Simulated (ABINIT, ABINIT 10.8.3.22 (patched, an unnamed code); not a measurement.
# Ca2H6Os (Fm-3m): changed settings of a GW run in ABINIT

What do changed inputs do to GW on Ca2H6Os (Fm-3m)?

Program: ABINIT 10.8.3.22 (patched build). Level of theory: PBEsol and many-body steps on it, plane waves. Results are calculated unless marked as measured.

### Step 1. The starting structure

Symmetry: Fm-3m, No. 225, cubic system. Conventional cell: a = 7.230 Å, b = 7.230 Å, c = 7.230 Å, α = 90.00°, β = 90.00°, γ = 90.00°. Nearest to Ca lie 12 H at 2.56 Å. H has 1 Os at 1.71 Å and 4 H at 2.42 Å and 4 Ca at 2.56 Å nearest. Os has 6 H at 1.71 Å nearest. Farther neighbours are not listed.

The cell and positions are those that the Materials Project relaxed with its own functionals (PBE, PBE+U or r2SCAN), kept fixed. Spin-orbit coupling is left out unless a step names it.

### Step 2. Screening, 2×2×2 mesh, 83 bands, screening to 114.3 eV

This step: ABINIT 10.8.3.22 (patched build); RPA screening on PBEsol, plane waves, norm-conserving pseudopotentials.

The RPA dielectric matrix is built and inverted for each q.

The input, run.abi:

```
acell 3*1.0 Angstrom
rprim 
  0.000000000000 3.614821300000 3.614821300000
  3.614821300000 0.000000000000 3.614821300000
  3.614821300000 3.614821300000 0.000000000000
ntypat 3
znucl 20 1 76
natom 9
typat 1 1 2 2 2 2 2 2 3
xred 
  0.250000000000 0.250000000000 0.250000000000
  0.750000000000 0.750000000000 0.750000000000
  0.762819760000 0.237180240000 0.237180240000
  0.237180240000 0.762819760000 0.762819760000
  0.237180240000 0.762819760000 0.237180240000
  0.762819760000 0.237180240000 0.762819760000
  0.237180240000 0.237180240000 0.762819760000
  0.762819760000 0.762819760000 0.237180240000
  0.000000000000 0.000000000000 0.000000000000
pp_dirpath "pseudos"
pseudos "Ca.upf, H.upf, Os.upf"
ecut 33
ngkpt 2 2 2
nshiftk 1
shiftk 0 0 0
kptopt 1
chksymbreak 0
istwfk *1
occopt 1
irdwfk 1
optdriver 3
nband 83
ecuteps 4.2
inclvkb 2
awtr 1
symchi 1
indata_prefix "in"
outdata_prefix "out"
tmpdata_prefix "tmp"
```

Command:

```console
abinit run.abi > log
```

Output:

```text
.Version 10.8.3.22 of ABINIT. v10.8.2 released Aug 2026.

 Symmetries : space group Fm -3 m (#225); Bravais cF (face-center cubic)
[... echo of the input left out ...]
== DATASET  1 ==================================================================
-   mpi_nproc: 1, omp_nthreads: -1 (-1 if OMP is not activated)

--- !DatasetInfo
iteration_state: {dtset: 1, }
dimensions: {natom: 9, nkpt: 3, mband: 83, nsppol: 1, nspinor: 1, nspden: 1, mpw: 5817, }
cutoff_energies: {ecut:  33.0, pawecutdg:  -1.0, }
electrons: {nelect:   4.20000000E+01, charge:   0.00000000E+00, occopt:   1.00000000E+00, tsmear:   1.00000000E-02, }

 SCREENING: Calculation of the susceptibility and dielectric matrices

 Based on a program developped by R.W. Godby, V. Olevano, G. Onida, and L. Reining.
 Incorporated in ABINIT by V. Olevano, G.-M. Rignanese, and M. Torrent.
.Using double precision arithmetic ; gwpc =  8

[... cell and pseudopotentials left out ...]
--------------------------------------------------------------------------------

 ==== K-mesh for the wavefunctions ====
 Number of points in the irreducible wedge :     3
[... list of points left out ...]
 Together with 48 symmetry operations and time-reversal symmetry
 yields     8 points in the full Brillouin Zone.

 ==== Q-mesh for the screening function ====
 Number of points in the irreducible wedge :     3
[... list of points left out ...]
 Together with 48 symmetry operations and time-reversal symmetry
 yields     8 points in the full Brillouin Zone.

 setmesh: FFT mesh size selected  =    36x   36x   36
          total number of points  =        46656

 vcoul_init : cutoff-mode = AUXILIARY_FUNCTION
 q-points for optical limit:   1
     1)      0.000010    0.000020    0.000030

- screening: taking advantage of time-reversal symmetry
- Maximum band index for partially occupied states nbvw = 21
- Remaining bands to be divided among processors   nbcw = 62
- Number of bands treated by each node ~62

 Number of electrons calculated from density =   42.0000; Expected =   42.0000
 average of density, n =  0.065881
 r_s =    1.5360
 omega_plasma =   24.7592 [eV]

 calculating chi0 at frequencies [eV] :
  1    0.000000E+00    0.000000E+00
  2    0.000000E+00    2.475921E+01

--------------------------------------------------------------------------------
  q-point number  1        q = ( 0.000000, 0.000000, 0.000000) [r.l.u.]
--------------------------------------------------------------------------------
[... chi0 elements left out ...]
 For q-point:  0.000010 0.000020 0.000030
  dielectric constant =   4.7287
  dielectric constant without local fields =   5.7233

  Average fulfillment of the sum rule on Im[epsilon] for q-point    1 :     53.43  [%]
[... wings left out ...]
  q-point number  2        q = ( 0.500000, 0.000000, 0.000000) [r.l.u.]
--------------------------------------------------------------------------------
[... chi0 elements left out ...]
  Average fulfillment of the sum rule on Im[epsilon] for q-point    2 :     61.84  [%]

 [... 1 further q-points ...]
```

Run time: 32 s. Hardware: 1 MPI rank of Intel Xeon Platinum 8559C (Emerald Rapids), shared host; peak memory 0.39 GiB.

Numbers from this step:

* ε∞ with local fields, on this mesh, along the program's q direction: 4.729
* the same without local fields: 5.723
* plasma frequency: 24.76 eV
* plane waves in the screening matrix: 259

Local fields lower ε∞ by 17 %. On a Γ-centred mesh this coarse the value itself is usually too large, while a short band sum pulls it down.

### Step 3. Base

The self-energy is evaluated for the states that the input lists, and the levels follow from it, in one-shot runs by the linearised quasiparticle equation.

This step: G0W0 on PBEsol, plane waves, norm-conserving pseudopotentials.

run.abi: that of step 2 with these lines changed.

```diff
@@ -30,8 +30,17 @@
 irdwfk 1
-optdriver 3
+optdriver 4
 nband 83
+gwcalctyp 0
+ecutsigx 33
+symsigma 1
+nkptgw 2
+kptgw 
+  0.5000000000 0.5000000000 0.0000000000
+  0.0000000000 0.0000000000 0.0000000000
+bdgw 
+  20 23
+  19 23
 ecuteps 4.2
-inclvkb 2
-awtr 1
-symchi 1
+irdscr 1
+ppmodel 1
 indata_prefix "in"
```

Command:

```console
abinit run.abi > log
```

Output:

```text
.Version 10.8.3.22 of ABINIT. v10.8.2 released Aug 2026.

 Symmetries : space group Fm -3 m (#225); Bravais cF (face-center cubic)
[... echo of the input left out ...]
== DATASET  1 ==================================================================
-   mpi_nproc: 1, omp_nthreads: -1 (-1 if OMP is not activated)

--- !DatasetInfo
iteration_state: {dtset: 1, }
dimensions: {natom: 9, nkpt: 3, mband: 83, nsppol: 1, nspinor: 1, nspden: 1, mpw: 5817, }
cutoff_energies: {ecut:  33.0, pawecutdg:  -1.0, }
electrons: {nelect:   4.20000000E+01, charge:   0.00000000E+00, occopt:   1.00000000E+00, tsmear:   1.00000000E-02, }

 SIGMA: Calculation of the GW corrections

 Based on a program developped by R.W. Godby, V. Olevano, G. Onida, and L. Reining.
 Incorporated in ABINIT by V. Olevano, G.-M. Rignanese, and M. Torrent.
.Using double precision arithmetic ; gwpc =  8

[... cell and pseudopotentials left out ...]
--------------------------------------------------------------------------------

 ==== K-mesh for the wavefunctions ====
 Number of points in the irreducible wedge :     3
[... list of points left out ...]
 Together with 48 symmetry operations and time-reversal symmetry
 yields     8 points in the full Brillouin Zone.

 ==== Q-mesh for screening function ====
 Number of points in the irreducible wedge :     3
[... list of points left out ...]
 Together with 48 symmetry operations and time-reversal symmetry
 yields     8 points in the full Brillouin Zone.

 vcoul_init : cutoff-mode = AUXILIARY_FUNCTION
 q-points for optical limit:   1
     1)      0.000010    0.000020    0.000030
 setmesh: FFT mesh size selected  =    50x   50x   50
          total number of points  =       125000

 Number of electrons calculated from density =   42.0000; Expected =   42.0000
 average of density, n =  0.065881
 r_s =    1.5360
 omega_plasma =   24.7592 [eV]

 === KS Band Gaps ===
  >>>> For spin  1
   Minimum direct gap =   2.6043 [eV], located at k-point      :   0.5000  0.5000  0.0000
   Fundamental gap    =   2.6043 [eV], Top of valence bands at :   0.5000  0.5000  0.0000
                                       Bottom of conduction at :   0.5000  0.5000  0.0000
 SIGMA fundamental parameters:
 PLASMON POLE MODEL  1
 number of plane-waves for SigmaX                 5817
 number of plane-waves for SigmaC and W            259
 number of plane-waves for wavefunctions          5817
 number of bands                                    83
 number of independent spin polarizations            1
 number of spinorial components                      1
 number of k-points in IBZ                           3
 number of q-points in IBZ                           3
 number of symmetry operations                      48
 number of k-points in BZ                            8
 number of q-points in BZ                            8
 number of frequencies for dSigma/dE                 9
 frequency step for dSigma/dE [eV]                0.25
 number of omega for Sigma on real axis              0
 max omega for Sigma on real axis  [eV]           0.00
 zcut for avoiding poles [eV]                     0.10

 EPSILON^-1 parameters (SCR file):
 dimension of the eps^-1 matrix on file            259
 dimension of the eps^-1 matrix used               259
 number of plane-waves for wavefunctions          5817
 number of bands                                    83
 number of q-points in IBZ                           3
 number of frequencies                               2
 number of real frequencies                          1
 number of imag frequencies                          1

 matrix elements of self-energy operator (all in [eV])

 Perturbative Calculation

--- !SelfEnergy_ee
iteration_state: {dtset: 1, }
kpoint     : [   0.500,    0.500,    0.000, ]
spin       : 1
KS_gap     :    2.604
QP_gap     :    3.834
Delta_QP_KS:    1.230
data: !SigmaeeData |
     Band     E0 <VxcDFT>   SigX SigC(E0)      Z dSigC/dE  Sig(E)    E-E0       E
       20   4.616 -17.054 -19.640   3.181   0.799  -0.252 -16.579   0.475   5.091
       21   4.616 -17.054 -19.640   3.181   0.799  -0.252 -16.579   0.475   5.091
       22   7.221 -13.746  -8.661  -3.030   0.829  -0.206 -12.042   1.705   8.925
       23   8.171 -12.329  -6.155  -3.738   0.831  -0.203 -10.304   2.025  10.196

--- !SelfEnergy_ee
iteration_state: {dtset: 1, }
kpoint     : [   0.000,    0.000,    0.000, ]
spin       : 1
KS_gap     :    4.543
QP_gap     :    6.528
Delta_QP_KS:    1.985
data: !SigmaeeData |
     Band     E0 <VxcDFT>   SigX SigC(E0)      Z dSigC/dE  Sig(E)    E-E0       E
       19   4.447 -16.649 -19.388   3.180   0.798  -0.252 -16.297   0.352   4.799
       20   4.447 -16.649 -19.388   3.180   0.798  -0.252 -16.297   0.352   4.799
       21   4.447 -16.649 -19.388   3.180   0.798  -0.252 -16.297   0.352   4.799
       22   8.990 -14.735  -8.063  -3.825   0.821  -0.218 -12.398   2.338  11.327
       23   8.990 -14.735  -8.063  -3.825   0.821  -0.218 -12.398   2.338  11.327

== END DATASET(S) ==============================================================
================================================================================

 -outvars: echo values of variables after computation  --------
           etotal      0.0000000000E+00
            nband          83
             nkpt           3
          spgroup         225
 [... the other variables as echoed above ...]

 Calculation completed.
```

It took 16 s on 1 MPI rank; peak memory 0.32 GiB.

This step gave:

```yaml
g0w0_gap_on_the_points_computed: 3.834 eV
starting_gap_on_the_mesh: 2.604 eV
k_of_the_valence_top: 0.5, 0.5, 0
k_of_the_conduction_bottom: 0.5, 0.5, 0
z_at_the_valence_top: 0.799
z_at_the_conduction_bottom: 0.829
least_direct_g0w0_gap_on_the_computed_points: 3.834 eV
```

The gap on the mesh goes from 2.60 eV to 3.83 eV, a correction of +1.23 eV.

### Step 4. Fewer bands in the self-energy

run.abi: that of step 3 with these lines changed.

```diff
@@ -31,3 +31,3 @@
 optdriver 4
-nband 83
+nband 41
 gwcalctyp 0
```

Command:

```console
abinit run.abi > log
```

Output:

```text
.Version 10.8.3.22 of ABINIT. v10.8.2 released Aug 2026.

 Symmetries : space group Fm -3 m (#225); Bravais cF (face-center cubic)
[... echo of the input left out ...]
== DATASET  1 ==================================================================
-   mpi_nproc: 1, omp_nthreads: -1 (-1 if OMP is not activated)

--- !DatasetInfo
iteration_state: {dtset: 1, }
dimensions: {natom: 9, nkpt: 3, mband: 41, nsppol: 1, nspinor: 1, nspden: 1, mpw: 5817, }
cutoff_energies: {ecut:  33.0, pawecutdg:  -1.0, }
electrons: {nelect:   4.20000000E+01, charge:   0.00000000E+00, occopt:   1.00000000E+00, tsmear:   1.00000000E-02, }

 SIGMA: Calculation of the GW corrections

 Based on a program developped by R.W. Godby, V. Olevano, G. Onida, and L. Reining.
 Incorporated in ABINIT by V. Olevano, G.-M. Rignanese, and M. Torrent.
.Using double precision arithmetic ; gwpc =  8

[... cell and pseudopotentials left out ...]
--------------------------------------------------------------------------------

 ==== K-mesh for the wavefunctions ====
 Number of points in the irreducible wedge :     3
[... list of points left out ...]
 Together with 48 symmetry operations and time-reversal symmetry
 yields     8 points in the full Brillouin Zone.

 ==== Q-mesh for screening function ====
 Number of points in the irreducible wedge :     3
[... list of points left out ...]
 Together with 48 symmetry operations and time-reversal symmetry
 yields     8 points in the full Brillouin Zone.

 vcoul_init : cutoff-mode = AUXILIARY_FUNCTION
 q-points for optical limit:   1
     1)      0.000010    0.000020    0.000030
 setmesh: FFT mesh size selected  =    50x   50x   50
          total number of points  =       125000

 Number of electrons calculated from density =   42.0000; Expected =   42.0000
[...]
number of omega for Sigma on real axis              0
 max omega for Sigma on real axis  [eV]           0.00
 zcut for avoiding poles [eV]                     0.10

 EPSILON^-1 parameters (SCR file):
 dimension of the eps^-1 matrix on file            259
 dimension of the eps^-1 matrix used               259
 number of plane-waves for wavefunctions          5817
 number of bands                                    83
 number of q-points in IBZ                           3
 number of frequencies                               2
 number of real frequencies                          1
 number of imag frequencies                          1

 matrix elements of self-energy operator (all in [eV])

 Perturbative Calculation

--- !SelfEnergy_ee
iteration_state: {dtset: 1, }
kpoint     : [   0.500,    0.500,    0.000, ]
spin       : 1
KS_gap     :    2.604
QP_gap     :    3.743
Delta_QP_KS:    1.139
data: !SigmaeeData |
     Band     E0 <VxcDFT>   SigX SigC(E0)      Z dSigC/dE  Sig(E)    E-E0       E
       20   4.616 -17.054 -19.640   3.908   0.808  -0.237 -15.985   1.069   5.685
       21   4.616 -17.054 -19.640   3.908   0.808  -0.237 -15.985   1.069   5.685
       22   7.221 -13.746  -8.661  -2.453   0.839  -0.193 -11.539   2.208   9.428
[...]
--- !SelfEnergy_ee
iteration_state: {dtset: 1, }
kpoint     : [   0.000,    0.000,    0.000, ]
spin       : 1
KS_gap     :    4.543
QP_gap     :    6.455
Delta_QP_KS:    1.912
data: !SigmaeeData |
     Band     E0 <VxcDFT>   SigX SigC(E0)      Z dSigC/dE  Sig(E)    E-E0       E
[...]
22   8.990 -14.735  -8.063  -3.231   0.831  -0.204 -11.877   2.858  11.848
       23   8.990 -14.735  -8.063  -3.231   0.831  -0.204 -11.877   2.858  11.848

== END DATASET(S) ==============================================================
================================================================================

 -outvars: echo values of variables after computation  --------
           etotal      0.0000000000E+00
            nband          41
             nkpt           3
          spgroup         225
 [... the other variables as echoed above ...]

 Calculation completed.
```

Run time: 7.5 s. Hardware: 1 MPI rank; peak memory 0.28 GiB.

Numbers from this step:

```yaml
g0w0_gap_on_the_points_computed: 3.743 eV
starting_gap_on_the_mesh: 2.604 eV
k_of_the_valence_top: 0.5, 0.5, 0
k_of_the_conduction_bottom: 0.5, 0.5, 0
z_at_the_valence_top: 0.808
z_at_the_conduction_bottom: 0.839
least_direct_g0w0_gap_on_the_computed_points: 3.743 eV
```

(Continued in part 2 of 2.)

[Paths, hosts, dates, memory and timing lines, banners, echoed tables and standing remarks are left out of the program output.]

[Logs are printed without paths, hosts, clocks, repeated set-up lines and the standing remarks that a program may print on its own settings, such as how far it seeks lower states.]

[Runs of the session that timed out or met a known fault of the program may be left out.]

[Hosts, paths, dates, database ids (printed as entryN), source tags and the programs' standing remarks are cut or masked in the printed files.]

[G0W0 gaps are taken among the corrected bands and points alone; a level outside them can change the order at an edge.]

[Where the unnamed code stands beside ABINIT at settings called matched, ABINIT's density can come from a denser mesh and the files from another edition; pairs whose starting gaps differed by over 0.03 eV were left out, so agreement reads better than it is.]
